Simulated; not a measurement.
## Where C_Ga puts its levels in the gap of GaN (P6_3mc)

Charge states of C_Ga in GaN (P6_3mc), set against the band edges. Model: a cell of 72 host atoms with 1 Ga taken out and 1 C put in.

Program: an electronic-structure code. Level of theory: place-levels on r2SCAN runs: charge-transition levels and formation energies with image-charge correction and potential alignment at the atomic sites; PAW set soft_1. Results are calculated unless marked as measured.

**What experiment says.**

For GaN, wurtzite (bulk crystal), “Studying electronic properties in GaN without electrical contacts using γ-γ vs e−-γ Perturbed Angular Correlations” (2019, pmc:6823545) quotes earlier work: band gap (direct gap at Gamma, earlier experiment) 3.503 ± 0.005 eV [Cited literature value; temperature and sample not stated].

## Step 1: The starting structure

The cell holds 72 atoms: 35 Ga, 36 N and 1 C. Its edges and angles: a = 9.550 Å, b = 9.550 Å, c = 10.368 Å, α = 90.0°, β = 90.0°, γ = 120.0°. It derives from GaN (space group P6_3mc). Nearest the centre at fractional (0.444, 0.556, 0.500): C34 at 0.00 Å, N11 at 1.95 Å, N43 at 1.95 Å, N35 at 1.95 Å, N40 at 1.95 Å, Ga9 at 3.18 Å, Ga13 at 3.18 Å, Ga41 at 3.18 Å.

As a file:

```xyz
72
Lattice="9.5498 0.0000 0.0000 -4.7749 8.2704 0.0000 0.0000 0.0000 10.3677" Properties=species:S:1:pos:R:3 pbc="T T T"
Ga    1.5916    0.9189    2.5873
Ga    0.0000    1.8379    5.1792
N     1.5916    0.9189    4.5405
N     0.0000    1.8379    1.9486
Ga    1.5916    0.9189    7.7711
Ga    0.0000    1.8379   10.3630
N     1.5916    0.9189    9.7243
N     0.0000    1.8379    7.1324
Ga    0.0000    3.6757    2.5873
Ga   -1.5916    4.5947    5.1792
N     0.0000    3.6757    4.5405
N    -1.5916    4.5947    1.9486
Ga    0.0000    3.6757    7.7711
Ga   -1.5916    4.5947   10.3630
N     0.0000    3.6757    9.7243
N    -1.5916    4.5947    7.1324
Ga   -1.5916    6.4325    2.5873
Ga   -3.1833    7.3515    5.1792
N    -1.5916    6.4325    4.5405
N    -3.1833    7.3515    1.9486
Ga   -1.5916    6.4325    7.7711
Ga   -3.1833    7.3515   10.3630
N    -1.5916    6.4325    9.7243
N    -3.1833    7.3515    7.1324
Ga    4.7749    0.9189    2.5873
Ga    3.1833    1.8379    5.1792
N     4.7749    0.9189    4.5405
N     3.1833    1.8379    1.9486
Ga    4.7749    0.9189    7.7711
Ga    3.1833    1.8379   10.3630
N     4.7749    0.9189    9.7243
N     3.1833    1.8379    7.1324
Ga    3.1833    3.6757    2.5873
C     1.5916    4.5947    5.1792
N     3.1833    3.6757    4.5405
N     1.5916    4.5947    1.9486
Ga    3.1833    3.6757    7.7711
Ga    1.5916    4.5947   10.3630
N     3.1833    3.6757    9.7243
N     1.5916    4.5947    7.1324
Ga    1.5916    6.4325    2.5873
Ga    0.0000    7.3515    5.1792
N     1.5916    6.4325    4.5405
N     0.0000    7.3515    1.9486
Ga    1.5916    6.4325    7.7711
Ga    0.0000    7.3515   10.3630
N     1.5916    6.4325    9.7243
N     0.0000    7.3515    7.1324
Ga    7.9582    0.9189    2.5873
Ga    6.3665    1.8379    5.1792
N     7.9582    0.9189    4.5405
N     6.3665    1.8379    1.9486
Ga    7.9582    0.9189    7.7711
Ga    6.3665    1.8379   10.3630
N     7.9582    0.9189    9.7243
N     6.3665    1.8379    7.1324
Ga    6.3665    3.6757    2.5873
Ga    4.7749    4.5947    5.1792
N     6.3665    3.6757    4.5405
N     4.7749    4.5947    1.9486
Ga    6.3665    3.6757    7.7711
Ga    4.7749    4.5947   10.3630
N     6.3665    3.6757    9.7243
N     4.7749    4.5947    7.1324
Ga    4.7749    6.4325    2.5873
Ga    3.1833    7.3515    5.1792
N     4.7749    6.4325    4.5405
N     3.1833    7.3515    1.9486
Ga    4.7749    6.4325    7.7711
Ga    3.1833    7.3515   10.3630
N     4.7749    6.4325    9.7243
N     3.1833    7.3515    7.1324
```

Screening for the image-charge correction: ε∞ = (5.83, 5.83, 6.02), ε0 = (10.10, 10.10, 11.19), computed on the host (DFPT, PBEsol, on the r2SCAN cell), and a cell off the functional's own equilibrium shifts the ionic part.

The cell's shortest repeat is 9.5 Å.

## Step 2: Charge states

Levels follow from differences of total energies between charge states, each relaxed by itself.

Each atom starts 0.05 Å or so off its site in a random direction: a symmetric start keeps its symmetry, and would miss off-centre moves and Jahn–Teller distortions. Forces are taken at one point at (¼, ¼, ¼). The cell holds 1 electron more than the neutral one, with a uniform background that keeps it neutral on the whole.

The sampling was tested on the host first: at the k-points planned (1x1x1 shifted 0.25 0.25 0.25) its energy lies -0.023 eV an atom from the dense-mesh value, a large miss, so this sampling is coarse for the host.

One state's input; the others differ in charge, spin, start and seed, and in occupations where the table says so.

File qm1.relax/input.yaml:

```yaml
crystal:
  lattice:
    - [9.54981763, 0.0, 0.0]
    - [-4.77490882, 8.27038467, 0.0]
    - [0.0, 0.0, 10.36766323]
  atoms:
    - { symbol: Ga, position: [0.22222222, 0.11111111, 0.24955312] }
    - { symbol: Ga, position: [0.11111111, 0.22222222, 0.49955312] }
    - { symbol: "N", position: [0.22222222, 0.11111111, 0.43794688] }
    - { symbol: "N", position: [0.11111111, 0.22222222, 0.18794688] }
    - { symbol: Ga, position: [0.22222222, 0.11111111, 0.74955312] }
    - { symbol: Ga, position: [0.11111111, 0.22222222, 0.99955312] }
    - { symbol: "N", position: [0.22222222, 0.11111111, 0.93794688] }
    - { symbol: "N", position: [0.11111111, 0.22222222, 0.68794688] }
    - { symbol: Ga, position: [0.22222222, 0.44444444, 0.24955312] }
    - { symbol: Ga, position: [0.11111111, 0.55555556, 0.49955312] }
    - { symbol: "N", position: [0.22222222, 0.44444444, 0.43794688] }
    - { symbol: "N", position: [0.11111111, 0.55555556, 0.18794688] }
    - { symbol: Ga, position: [0.22222222, 0.44444444, 0.74955312] }
    - { symbol: Ga, position: [0.11111111, 0.55555556, 0.99955312] }
    - { symbol: "N", position: [0.22222222, 0.44444444, 0.93794688] }
    - { symbol: "N", position: [0.11111111, 0.55555556, 0.68794688] }
    - { symbol: Ga, position: [0.22222222, 0.77777778, 0.24955312] }
    - { symbol: Ga, position: [0.11111111, 0.88888889, 0.49955312] }
    - { symbol: "N", position: [0.22222222, 0.77777778, 0.43794688] }
    - { symbol: "N", position: [0.11111111, 0.88888889, 0.18794688] }
    - { symbol: Ga, position: [0.22222222, 0.77777778, 0.74955312] }
    - { symbol: Ga, position: [0.11111111, 0.88888889, 0.99955312] }
    - { symbol: "N", position: [0.22222222, 0.77777778, 0.93794688] }
    - { symbol: "N", position: [0.11111111, 0.88888889, 0.68794688] }
    - { symbol: Ga, position: [0.55555556, 0.11111111, 0.24955312] }
    - { symbol: Ga, position: [0.44444444, 0.22222222, 0.49955312] }
    - { symbol: "N", position: [0.55555556, 0.11111111, 0.43794688] }
    - { symbol: "N", position: [0.44444444, 0.22222222, 0.18794688] }
    - { symbol: Ga, position: [0.55555556, 0.11111111, 0.74955312] }
    - { symbol: Ga, position: [0.44444444, 0.22222222, 0.99955312] }
    - { symbol: "N", position: [0.55555556, 0.11111111, 0.93794688] }
    - { symbol: "N", position: [0.44444444, 0.22222222, 0.68794688] }
    - { symbol: Ga, position: [0.55555556, 0.44444444, 0.24955312] }
    - { symbol: C, position: [0.44444444, 0.55555556, 0.49955312] }
    - { symbol: "N", position: [0.55555556, 0.44444444, 0.43794688] }
    - { symbol: "N", position: [0.44444444, 0.55555556, 0.18794688] }
    - { symbol: Ga, position: [0.55555556, 0.44444444, 0.74955312] }
    - { symbol: Ga, position: [0.44444444, 0.55555556, 0.99955312] }
    - { symbol: "N", position: [0.55555556, 0.44444444, 0.93794688] }
    - { symbol: "N", position: [0.44444444, 0.55555556, 0.68794688] }
    - { symbol: Ga, position: [0.55555556, 0.77777778, 0.24955312] }
    - { symbol: Ga, position: [0.44444444, 0.88888889, 0.49955312] }
    - { symbol: "N", position: [0.55555556, 0.77777778, 0.43794688] }
    - { symbol: "N", position: [0.44444444, 0.88888889, 0.18794688] }
    - { symbol: Ga, position: [0.55555556, 0.77777778, 0.74955312] }
    - { symbol: Ga, position: [0.44444444, 0.88888889, 0.99955312] }
    - { symbol: "N", position: [0.55555556, 0.77777778, 0.93794688] }
    - { symbol: "N", position: [0.44444444, 0.88888889, 0.68794688] }
    - { symbol: Ga, position: [0.88888889, 0.11111111, 0.24955312] }
    - { symbol: Ga, position: [0.77777778, 0.22222222, 0.49955312] }
    - { symbol: "N", position: [0.88888889, 0.11111111, 0.43794688] }
    - { symbol: "N", position: [0.77777778, 0.22222222, 0.18794688] }
    - { symbol: Ga, position: [0.88888889, 0.11111111, 0.74955312] }
    - { symbol: Ga, position: [0.77777778, 0.22222222, 0.99955312] }
    - { symbol: "N", position: [0.88888889, 0.11111111, 0.93794688] }
    - { symbol: "N", position: [0.77777778, 0.22222222, 0.68794688] }
    - { symbol: Ga, position: [0.88888889, 0.44444444, 0.24955312] }
    - { symbol: Ga, position: [0.77777778, 0.55555556, 0.49955312] }
    - { symbol: "N", position: [0.88888889, 0.44444444, 0.43794688] }
    - { symbol: "N", position: [0.77777778, 0.55555556, 0.18794688] }
    - { symbol: Ga, position: [0.88888889, 0.44444444, 0.74955312] }
    - { symbol: Ga, position: [0.77777778, 0.55555556, 0.99955312] }
    - { symbol: "N", position: [0.88888889, 0.44444444, 0.93794688] }
    - { symbol: "N", position: [0.77777778, 0.55555556, 0.68794688] }
    - { symbol: Ga, position: [0.88888889, 0.77777778, 0.24955312] }
    - { symbol: Ga, position: [0.77777778, 0.88888889, 0.49955312] }
    - { symbol: "N", position: [0.88888889, 0.77777778, 0.43794688] }
    - { symbol: "N", position: [0.77777778, 0.88888889, 0.18794688] }
    - { symbol: Ga, position: [0.88888889, 0.77777778, 0.74955312] }
    - { symbol: Ga, position: [0.77777778, 0.88888889, 0.99955312] }
    - { symbol: "N", position: [0.88888889, 0.77777778, 0.93794688] }
    - { symbol: "N", position: [0.77777778, 0.88888889, 0.68794688] }
  host:
    repeats: [3, 3, 2]
    atoms:
      - { symbol: Ga, position: [0.66666667, 0.33333333, 0.49910624] }
      - { symbol: Ga, position: [0.33333333, 0.66666667, 0.99910624] }
      - { symbol: "N", position: [0.66666667, 0.33333333, 0.87589376] }
      - { symbol: "N", position: [0.33333333, 0.66666667, 0.37589376] }
total_charge: -1
basis:
  ecutwfc: 500
  xc_grid: 2
hamiltonian:
  xc: r2scan
  pseudopotentials: { kind: paw, paw: { folder: soft_1 } }
kpoints:
  mp_grid: { grid: [1, 1, 1], shift: [0.25, 0.25, 0.25] }
scf:
  occupations: { method: fixed }
  max_iter: 100
output:
  forces: true
  charged_corrections:
    epsilon: [5.83, 5.83, 6.02]
    static_epsilon: [10.1, 10.1, 11.19]
    defect_position: [0.444444, 0.555556, 0.499553]
relax:
  f_tol: 0.02
  max_steps: 80
  random_displacement: { amplitude: 0.05, seed: 9694 }
checkpoint:
  write: "../qm1.relax.run"
  compress: false
  write_wavefunctions: true
  write_every: 100000
```

On the command line:

```bash
$ dft run input.yaml --threads 8 --pin off --max-ram 15073MiB --backend cpu --events-out ev --progress --plain --runs-dir out
```

Defect states can disperse in a cell of this size, so the energy is taken again at a 2×2×2 shifted mesh, on the relaxed structure.

The run of this state that the levels use, under r2SCAN:

File qm1.point/input.yaml:

```yaml
crystal:
  checkpoint: "../qm1.relax.run"
  host: checkpoint
total_charge: -1
basis:
  ecutwfc: 500
  xc_grid: 2
hamiltonian:
  xc: r2scan
  pseudopotentials: { kind: paw, paw: { folder: soft_1 } }
kpoints:
  mp_grid: { grid: [2, 2, 2], shift: [0.5, 0.5, 0.5] }
scf:
  occupations: { method: fermi_dirac, width: 0.01 }
  max_iter: 100
output:
  forces: true
  eigenvalues: true
  charged_corrections:
    epsilon: [5.83, 5.83, 6.02]
    static_epsilon: [10.1, 10.1, 11.19]
    defect_position: [0.444444, 0.555556, 0.499553]
  eigenstates: { localisation: true }
  populations: true
  band_densities: [{ bands: [v1, v1] }, { bands: [c1, c1] }]
  write_density: true
  write_potential: true
  volumetric_format: npy
checkpoint:
  read: "../qm1.relax.run"
  write: "../qm1.point.run"
  compress: false
  write_wavefunctions: false
  write_every: 100000
```

Relaxations under r2SCAN at one point at (¼, ¼, ¼); times on 8 threads of Arm Neoverse N1, shared host:

```tsv
charge	moment (μB)	occupations	outcome	steps	largest displacement against the far atoms (Å)	time
−1	0	fixed	converged	17	0.78	10 min
0	1	fixed	converged	11	0.46	15 min
+1	0	fixed	converged	7	0.37	4.5 min
```

Single points under r2SCAN at a 2×2×2 shifted mesh; times on 8 threads of Arm Neoverse N1, shared host:

```tsv
charge	moment (μB)	occupations	outcome	time
−1	0	fermi-dirac	converged	3.6 min
0	1	fermi-dirac	converged	7.1 min
+1	0	fermi-dirac	converged	3.1 min
```

Distances (Å) from C34 to the nearest atoms after relaxation with r2SCAN:

```tsv
charge	moment (μB)	1.	2.	3.	4.	5.	6.
−1	0	N 1.25	N 2.47	N 2.48	Ga 2.66	Ga 2.68	N 2.71
0	1	N 1.49	N 1.49	N 1.49	N 2.62	Ga 2.82	Ga 2.82
+1	0	N 1.58	N 1.58	N 1.58	N 1.59	Ga 3.10	Ga 3.10
```

[end of part 1 of 2]

[Logs are printed without paths, hosts, clocks, repeated set-up lines and the standing remarks that a program may print on its own settings, such as how far it seeks lower states.]

[Hosts, paths, dates, database ids (printed as entryN), source tags and the programs' standing remarks are cut or masked in the printed files.]

[Where a table of states has a column of steps, it counts the stored structures, which are thinned; the runs took as many ionic steps or more.]

[A defect's name tells the site on which it was built; relaxed atoms can leave that site.]

[For some hosts the program warned that the k-mesh of the response run may be too coarse for force constants and the static dielectric constant; such warnings are not shown here.]
